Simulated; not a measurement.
# V_C-As_C (+1) in a 128-atom cell of C (Fd-3m), part 2 of 2

How does the lattice of C (Fd-3m) respond to V_C-As_C at charge +1, and which states lie at the filling edge? The model is a cell of 128 host atoms with 1 site emptied and As put on another atom's site.

Plane-wave PAW DFT, PBEsol and HSE06; relaxation and single points of a defect supercell at fixed charge in a uniform background.

So far. Step 2 (Relaxation, PBEsol): Among the atoms that came to bonding distance: C85–As54 1.99 Å (from 2.51).

In doubt: a hybrid run on one k-point (steps 3, 4), which bears on gaps, levels and energies.

## (3) Relaxation, HSE06

Level of this step: plane-wave PAW DFT, HSE06; relaxation of all atoms of a supercell at fixed charge in a uniform background; PAW set soft_1.

A change of functional changes the forces, most of all where a carrier localises, so the structure is relaxed again under HSE06.

File qp1.hrelax/input.yaml:

```yaml
crystal:
  checkpoint: "../qp1.relax.run"
  host: checkpoint
total_charge: 1
basis:
  ecutwfc: 420
  xc_grid: 2
hamiltonian:
  xc: hse06
  pseudopotentials: { kind: paw, paw: { folder: soft_1 } }
kpoints:
  mp_grid: { grid: [1, 1, 1], shift: [0.25, 0.25, 0.25] }
scf:
  occupations: { method: fixed }
  max_iter: 80
output:
  forces: true
  charged_corrections:
    epsilon: 5.87
    static_epsilon: 5.87
    defect_position: [0.40625, 0.53125, 0.53125]
relax:
  f_tol: 0.03
  max_steps: 40
  escape_saddle: false
checkpoint:
  read: "../qp1.relax.run"
  write: "../qp1.hrelax.run"
  compress: false
  write_wavefunctions: true
  write_every: 100000
```

Launch:

```sh
dft run input.yaml --threads 8 --pin off --max-ram 18841MiB --backend cpu --events-out ev --progress --plain --runs-dir out
```

Numbers of over 12 decimals in the logs are rounded to 6 here.

What it wrote:

```text
[...]
Warning: kpoints.mp_grid.shift: disabling space-group detection — at a shift other than 0 and half a step a hybrid functional's run that is held to the crystal's symmetry can end above its lowest state, and by default nothing tells of it, so the full k-mesh [...]
Warning: checkpoint.read: hamiltonian.xc differs: saved pbesol, current hse06; the SCF iterates under this deck's functional from the saved state
crystal.checkpoint: the structure is that of <dir>, a `relax` run, at its step 10: its result, under pbesol at a charge of 1 e; 127 atoms read, 0 with a starting moment; this deck's functional is hse06; crystal.structure_sha256 for this input is
exact exchange: scf.exx.singularity resolves to wigner_seitz, which cuts the screened interaction at the faces of the exchange supercell's Wigner-Seitz cell, so that each pair interacts once, at the shortest of its separations (the periodic images that this [...]
[...]
davidson cushion auto → on  (no smearing: the cushion is to keep the highest requested band from converging to the state above it; pin scf.eigensolver.cushion to override)
Crystal: 127 atoms, lattice volume = 718.100 Å³
Basis set: ecut = 420 eV, 14163 PW (Γ), exchange–correlation on 144×144×144 points (8 copies of the dense FFT grid, shifted against one another)
Bands: 386, of which v1, the nominal top of the filled ones, is band 259 counted from 1 (258 counted from 0)
Symmetry: 1 space group operations
k-points: 1
[...]
iter 1 solved again at ethr=3.92e-5 eV; its pass at ethr=1.00e-1 eV (dr2=2.03e-1 eV) is discarded
[...]
SCF iter   9: F=-36460.430428 eV  HF=-36460.430427 eV  |F-HF|=7.40e-8  |Δ(HF+E_count)|=   5.12e-7  Δρ=6.12e-6  dr2=9.93e-8  ethr=1.96e-10  ⟨swp⟩=4.0  Hψ=1049  notcnv=0
SCF 1 converged in 9 iterations: F = -36460.430428 eV  dr2 = 9.93e-8
[...]
Exchange kernel: α = 0.2500, screened, ω = 0.2079 Å⁻¹, Wigner–Seitz truncation, v(0) = 860.9599 eV·Å³, q-mesh 1×1×1, nearest image of the exchange supercell L = 10.05 Å, pair-density grid 40×40×40, without the augmentation charges, whose exchange is taken in [...]
Frozen-core exchange: fock
[...]
SCF iter  10: F=-36470.843698 eV  HF=-36470.843699 eV  |F-HF|=8.21e-7  |Δ(HF+E_count)|=   2.33e-5  Δρ=2.41e-5  dr2=4.60e-6  ethr=3.94e-10  ⟨swp⟩=5.0  Hψ=1406  notcnv=0
SCF 2 stopped early in 10 iterations: F = -36470.843698 eV  dr2 = 4.60e-6
  Residual-converged pass: ⟨swp⟩=2.0  Hψ=723  notcnv=0  max |occ|·‖R‖ = 4.6e-6 eV (tolerance 6.7e-6 eV)  dr2=4.60e-6  dr2_onsite=1.23e-7  max |Δocc| = 0.0e0
hybrid outer 1: dexx = +1.465e-1 eV, tail = 1.16e-4 eV
SCF iter   1: F=—  HF=-36470.841631 eV  |F-HF|=—  |Δ(HF+E_count)|=         —  Δρ=3.09e-5  dr2=4.00e-6  ethr=1.12e-7  ⟨swp⟩=5.0  Hψ=970  notcnv=0
[...]
SCF iter   5: F=-36470.841632 eV  HF=-36470.841632 eV  |F-HF|=4.95e-9  |Δ(HF+E_count)|=   1.16e-8  Δρ=1.20e-6  dr2=2.60e-8  ethr=1.91e-11  ⟨swp⟩=3.0  Hψ=913  notcnv=0
SCF 3 converged in 5 iterations: F = -36470.841632 eV  dr2 = 2.60e-8
[...]
hybrid outer 2: dexx = +2.403e-6 eV, tail = 6.63e-8 eV, Δε = 2.98e-3 eV (about 9.22e-5 eV left of the loop's levels), ΔF = 3.10e-3 eV/Å (tail 4.51e-4)
WARN: the filled states extend beyond the cell (their overlap across the Brillouin zone is 0.313, against 0 in a metal and nearly 1 for localised states). With one k-point a hybrid's gap, moments and forces can then be wrong. [...]
relax step   1: F+E_penalty+E_count = -36470.84163218 eV  Δ(F+E_penalty+E_count) = +0.000e0 eV  max|allowed force component| = 1.317e-1 eV/Å  Δτ_max = 0.0000 Å  (24 SCF iters, accepted)
[...]
relax step   2: F+E_penalty+E_count = -36470.84362837 eV  Δ(F+E_penalty+E_count) = -1.996e-3 eV  max|allowed force component| = 4.520e-2 eV/Å  Δτ_max = 0.0031 Å  (9 SCF iters, dr2 threshold 1.08e-6 eV, accepted)
[...]
relax step   3: F+E_penalty+E_count = -36470.84397705 eV  Δ(F+E_penalty+E_count) = -3.487e-4 eV  max|allowed force component| = 7.563e-3 eV/Å  Δτ_max = 0.0015 Å  (11 SCF iters, accepted)
hybrid SCF converged: 2 outer / 11 inner (+0 warm-up), last move |dexx| = 7.41e-9 eV, tail = 1.63e-8 eV
Stability not checked: this state was not tested for a lower state beside it, because the functional holds exact exchange (a hybrid, or Hartree-Fock), whose exchange loop this test does not read (fock_operator; see scf.lower_state_search)
Free energy (F): -36470.843977 eV
[...]
Internal energy: -36470.843977 eV  (E = F + TS)
E sigma→0 (E₀):  -36470.843977 eV
Fermi energy:    13.494440 eV
[...]
--- Forces (eV/Å), atoms counted from 1 ---
  atom   1  C     -0.00120091    -0.00066674    -0.00071724
  atom   2  C      0.00131054     0.00046809     0.00038367
  [... 45 atoms left out ...]
  atom  48  C     -0.00015622     0.00412969     0.00143177
  [... 4 atoms left out ...]
  atom  53  C     -0.00633862     0.00186165     0.00375917
  atom  54  As    -0.00146480     0.00032899     0.00150770
  atom  55  C     -0.00152690    -0.00526793     0.00290187
  [... 5 atoms left out ...]
  atom  61  C     -0.00012021    -0.00078980    -0.00478396
  [... 16 atoms left out ...]
  atom  78  C      0.00043913     0.00140784     0.00471387
  atom  79  C      0.00039492    -0.00389136    -0.00227056
  [... 4 atoms left out ...]
  atom  84  C      0.00294854     0.00567735    -0.00397746
  atom  85  C      0.00641972    -0.00281571    -0.00484003
  [... 4 atoms left out ...]
  atom  90  C     -0.00022599    -0.00454116    -0.00108848
  [... 37 atoms left out ...]
  max |Σ_I F_I| component: 2.95e-5 eV/Å
--- Charged-cell corrections in eV (Makov–Payne, q = +1.000 e, ε = 5.870) ---
[...]
E_corr1          = +0.395605  (monopole, q²α_M/2εL)
[...]
--- Band table (eV) ---
[...]
guard bands above this table: 36 of the run's 386 bands. The solve was not asked for them (output.publish_guard_bands: true or output.eigenvalues: true publishes all)
--- Relaxed structure (3 steps of the walk, 3 accepted, 0 SCFs on fresh bases) ---
  F+E_penalty+E_count = -36470.84397705 eV   max|allowed force component| = 7.563e-3 eV/Å
  atoms:
    - { symbol: C, position: [-0.000550, 0.000181, 9.932036464807036e-5] }
    - { symbol: C, position: [0.062233, 0.062546, 0.062465] }
    [... 45 atoms left out ...]
    - { symbol: C, position: [0.313063, 0.308292, 0.816356] }
    [... 4 atoms left out ...]
    - { symbol: C, position: [0.256071, 0.491636, 0.491570] }
    - { symbol: As, position: [0.405785, 0.531412, 0.531337] }
    - { symbol: C, position: [0.252164, 0.492926, 0.765638] }
    [... 5 atoms left out ...]
    - { symbol: C, position: [0.252188, 0.765692, 0.492855] }
    [... 16 atoms left out ...]
    - { symbol: C, position: [0.559433, 0.297115, 0.569784] }
    - { symbol: C, position: [0.498551, 0.246367, 0.754437] }
    [... 4 atoms left out ...]
    - { symbol: C, position: [0.559462, 0.569878, 0.296997] }
    - { symbol: C, position: [0.555547, 0.571171, 0.571074] }
    [... 4 atoms left out ...]
    - { symbol: C, position: [0.498555, 0.754511, 0.246295] }
    [... 37 atoms left out ...]
```

Wall time 7.5 min (8 threads of Arm Neoverse V2, shared host); peak memory 3.3 GiB.

No atom moved by 0.005 Å in the relaxation.

The largest force component ends at 0.0076 eV/Å, within the tolerance of 0.03 eV/Å. The energy fell by 0.00 eV.

The atoms nearest to the centre after the run:

```
atom  distance (Å)
As54         0.004
 C85         1.984
 C53         1.990
 C78         2.030
 C84         2.031
 C55         2.034
 C61         2.034
 C79         2.663
 C90         2.664
 C48         2.665
 C60         2.666
 C77         2.679
 C83         2.679
 C56         2.680
 C86         2.680
 C62         2.680
```

## (4) Levels and charges at this geometry

This run also reports how far each state near the gap is spread.

File qp1.hybq/input.yaml:

```yaml
crystal:
  checkpoint: "../qp1.hrelax.run"
  host: checkpoint
total_charge: 1
basis:
  ecutwfc: 420
  xc_grid: 2
hamiltonian:
  xc: hse06
  pseudopotentials: { kind: paw, paw: { folder: soft_1 } }
kpoints:
  mp_grid: { grid: [1, 1, 1], shift: [0.25, 0.25, 0.25] }
scf:
  occupations: { method: fixed }
  max_iter: 80
output:
  forces: true
  charged_corrections:
    epsilon: 5.87
    static_epsilon: 5.87
    defect_position: [0.40625, 0.53125, 0.53125]
  eigenvalues: true
  eigenstates: { localisation: true }
  populations: true
checkpoint:
  read: "../qp1.hrelax.run"
  write: "../qp1.hybq.run"
  compress: false
  write_wavefunctions: false
  write_every: 100000
```

What it wrote:

```text
[...]
Crystal: 127 atoms, lattice volume = 718.100 Å³
Basis set: ecut = 420 eV, 14163 PW (Γ), exchange–correlation on 144×144×144 points (8 copies of the dense FFT grid, shifted against one another)
Bands: 386, of which v1, the nominal top of the filled ones, is band 259 counted from 1 (258 counted from 0)
Symmetry: 1 space group operations
k-points: 1
[...]
Stability of the state it starts from, as read at its close in the unpolarized treatment: not read, because the functional holds exact exchange (a hybrid, or Hartree-Fock), whose exchange loop this test does not read (fock_operator)
[...]
Frozen-core exchange: fock
[...]
SCF iter   2: F=-36470.843977 eV  HF=-36470.843977 eV  |F-HF|=8.16e-9  |Δ(HF+E_count)|=  9.31e-10  Δρ=9.30e-7  dr2=1.12e-8  ethr=3.32e-12 (applied; sched 2.07e-12)  ⟨swp⟩=3.0  Hψ=949  notcnv=0
SCF 1 converged in 2 iterations: F = -36470.843977 eV  dr2 = 1.12e-8
[...]
atom  79  C      0.00040411    -0.00393685    -0.00221059
  [... 4 atoms left out ...]
  atom  84  C      0.00300289     0.00572581    -0.00408333
  atom  85  C      0.00638412    -0.00277185    -0.00492438
  [... 4 atoms left out ...]
  atom  90  C     -0.00026111    -0.00456330    -0.00104361
  [... 37 atoms left out ...]
  max |Σ_I F_I| component: 2.77e-6 eV/Å
--- Charged-cell corrections in eV (Makov–Payne, q = +1.000 e, ε = 5.870) ---
[...]
E_corr1          = +0.395605  (monopole, q²α_M/2εL)
[...]
--- Band table (eV) ---
[...]
--- Löwdin populations: 127 sites ---
  site symbol       q [e]
     0      C      3.9801
     1      C      3.9799
  [... 45 atoms left out ...]
    47      C      3.9752
  [... 4 atoms left out ...]
    52      C      4.2302
    53     As     13.8934
    54      C      4.0998
  [... 5 atoms left out ...]
    60      C      4.1002
  [... 16 atoms left out ...]
    77      C      4.1001
    78      C      3.9752
  [... 4 atoms left out ...]
    83      C      4.0996
    84      C      4.2302
  [... 4 atoms left out ...]
    89      C      3.9752
  [... 37 atoms left out ...]
  spilling = 0.003618 (of n_electrons = 518.000000)
[key lines of the parts left out:]
Free energy (F): -36470.843977 eV
Fermi energy:    13.494436 eV
```

The job ended after 2.2 min (8 threads; peak memory 3.2 GiB).

In the SCF lines HF is the Harris–Foulkes energy and dr2 the Hartree energy of the density residual, in eV; the loop may stop once dr2 is under the threshold and the program's other checks hold. Hψ counts applications of the Hamiltonian.

States next to the filling edge at the first k-point, on the run's own zero (eigenstates.tsv). The participation number counts the atoms that a state is spread over, of 127; bands count from 0.

```
spin  band  energy (eV)  occupation  participation  largest share on  share
both   253       11.617        2.00          114.0                C7   0.01
both   254       11.635        2.00           62.3              As54   0.07
both   255       12.047        2.00          109.9               C53   0.02
both   256       12.441        2.00           95.6               C78   0.02
both   257       12.623        2.00          113.3                C1   0.01
both   258       13.494        2.00           16.9               C53   0.15
both   259       14.214        0.00           19.0               C84   0.11
both   260       17.952        0.00           15.0              As54   0.19
both   261       18.793        0.00           79.3              As54   0.06
both   262       18.852        0.00          111.9              As54   0.03
both   263       18.961        0.00          121.1               C31   0.01
```

Under HSE06 at one point at (¼, ¼, ¼), the highest filled state is spread over 17 of 127 atoms, and the lowest empty one, 0.72 eV above it, is spread over 19 of 127 atoms.

Löwdin populations of the atoms near the centre, and their excess over far atoms of the same element, which can also hold differences between inequivalent host sites (the log counts sites from 0):

```
atom  distance from the centre (Å)  electrons  excess
As54                          0.00     13.893       -
 C85                          1.98      4.230   0.251
 C53                          1.99      4.230   0.251
 C78                          2.03      4.100   0.121
 C84                          2.03      4.100   0.120
 C55                          2.03      4.100   0.120
 C61                          2.03      4.100   0.121
 C79                          2.66      3.975  -0.004
```

From the caveats of place-levels on the HSE06 run of this state at one point at (¼, ¼, ¼), each cut to its opening words:

- charge +1: how wide its charge is, is not read beside other atoms or cores, and a band state would take no correction
- charge +1: flagged: gap may close across zone

## (5) Results

```json
{"charge": "+1", "total moment": "none, the run has no spin polarisation", "energy over the lowest state of this charge, uncorrected": "0.07 eV", "energy gained in the first finished relaxation of this state as set up": "16.51 eV, from the randomly displaced start", "largest displacement from the ideal sites (HSE06)": "0.77 Å, counted against the far atoms", "atoms nearest to the centre (HSE06)": "As 0.00, C 1.98, C 1.99, C 2.03, C 2.03, C 2.03, C 2.03 Å", "correction by place-levels, image charge and alignment (HSE06)": "0.41 eV", "highest filled state at the first k-point": "spread over 17 of 127 atoms", "lowest empty state at the first k-point": "0.72 eV above it, spread over 19 of 127 atoms"}
```

At charge +1 the cell relaxes by 16.51 eV from its start (a figure that depends in part on that start) in its first finished relaxation; after the last one (HSE06) atoms stand up to 0.77 Å from the ideal sites; at the first k-point the highest filled state is spread over 17 of 127 atoms and the lowest empty one lies 0.72 eV above it. place-levels (HSE06) holds charge +1 at 2 μB (lowest) and 0 μB (0.04 eV over the lowest), and puts (+1/0) at 0.55 eV above the valence top, with a gap of 5.29 eV. Another run of this charge, with another spin or start, lies 0.07 eV lower under HSE06 at one point at (¼, ¼, ¼), a margin that sampling or further relaxation can turn. The energy fell by 16.508 eV from the randomly displaced start; against the sites as typed, As54 ends farthest off, by 0.76 Å, once the mean shift is taken out. What this leaves open: one k-point off the zone centre stands for the whole zone.

[Logs are printed without paths, hosts, clocks, repeated set-up lines and the standing remarks that a program may print on its own settings, such as how far it seeks lower states.]

[Hosts, paths, dates, database ids (printed as entryN), source tags and the programs' standing remarks are cut or masked in the printed files.]

[A defect's name tells the site on which it was built; relaxed atoms can leave that site.]

[For some hosts the program warned that the k-mesh of the response run may be too coarse for force constants and the static dielectric constant; such warnings are not shown here.]
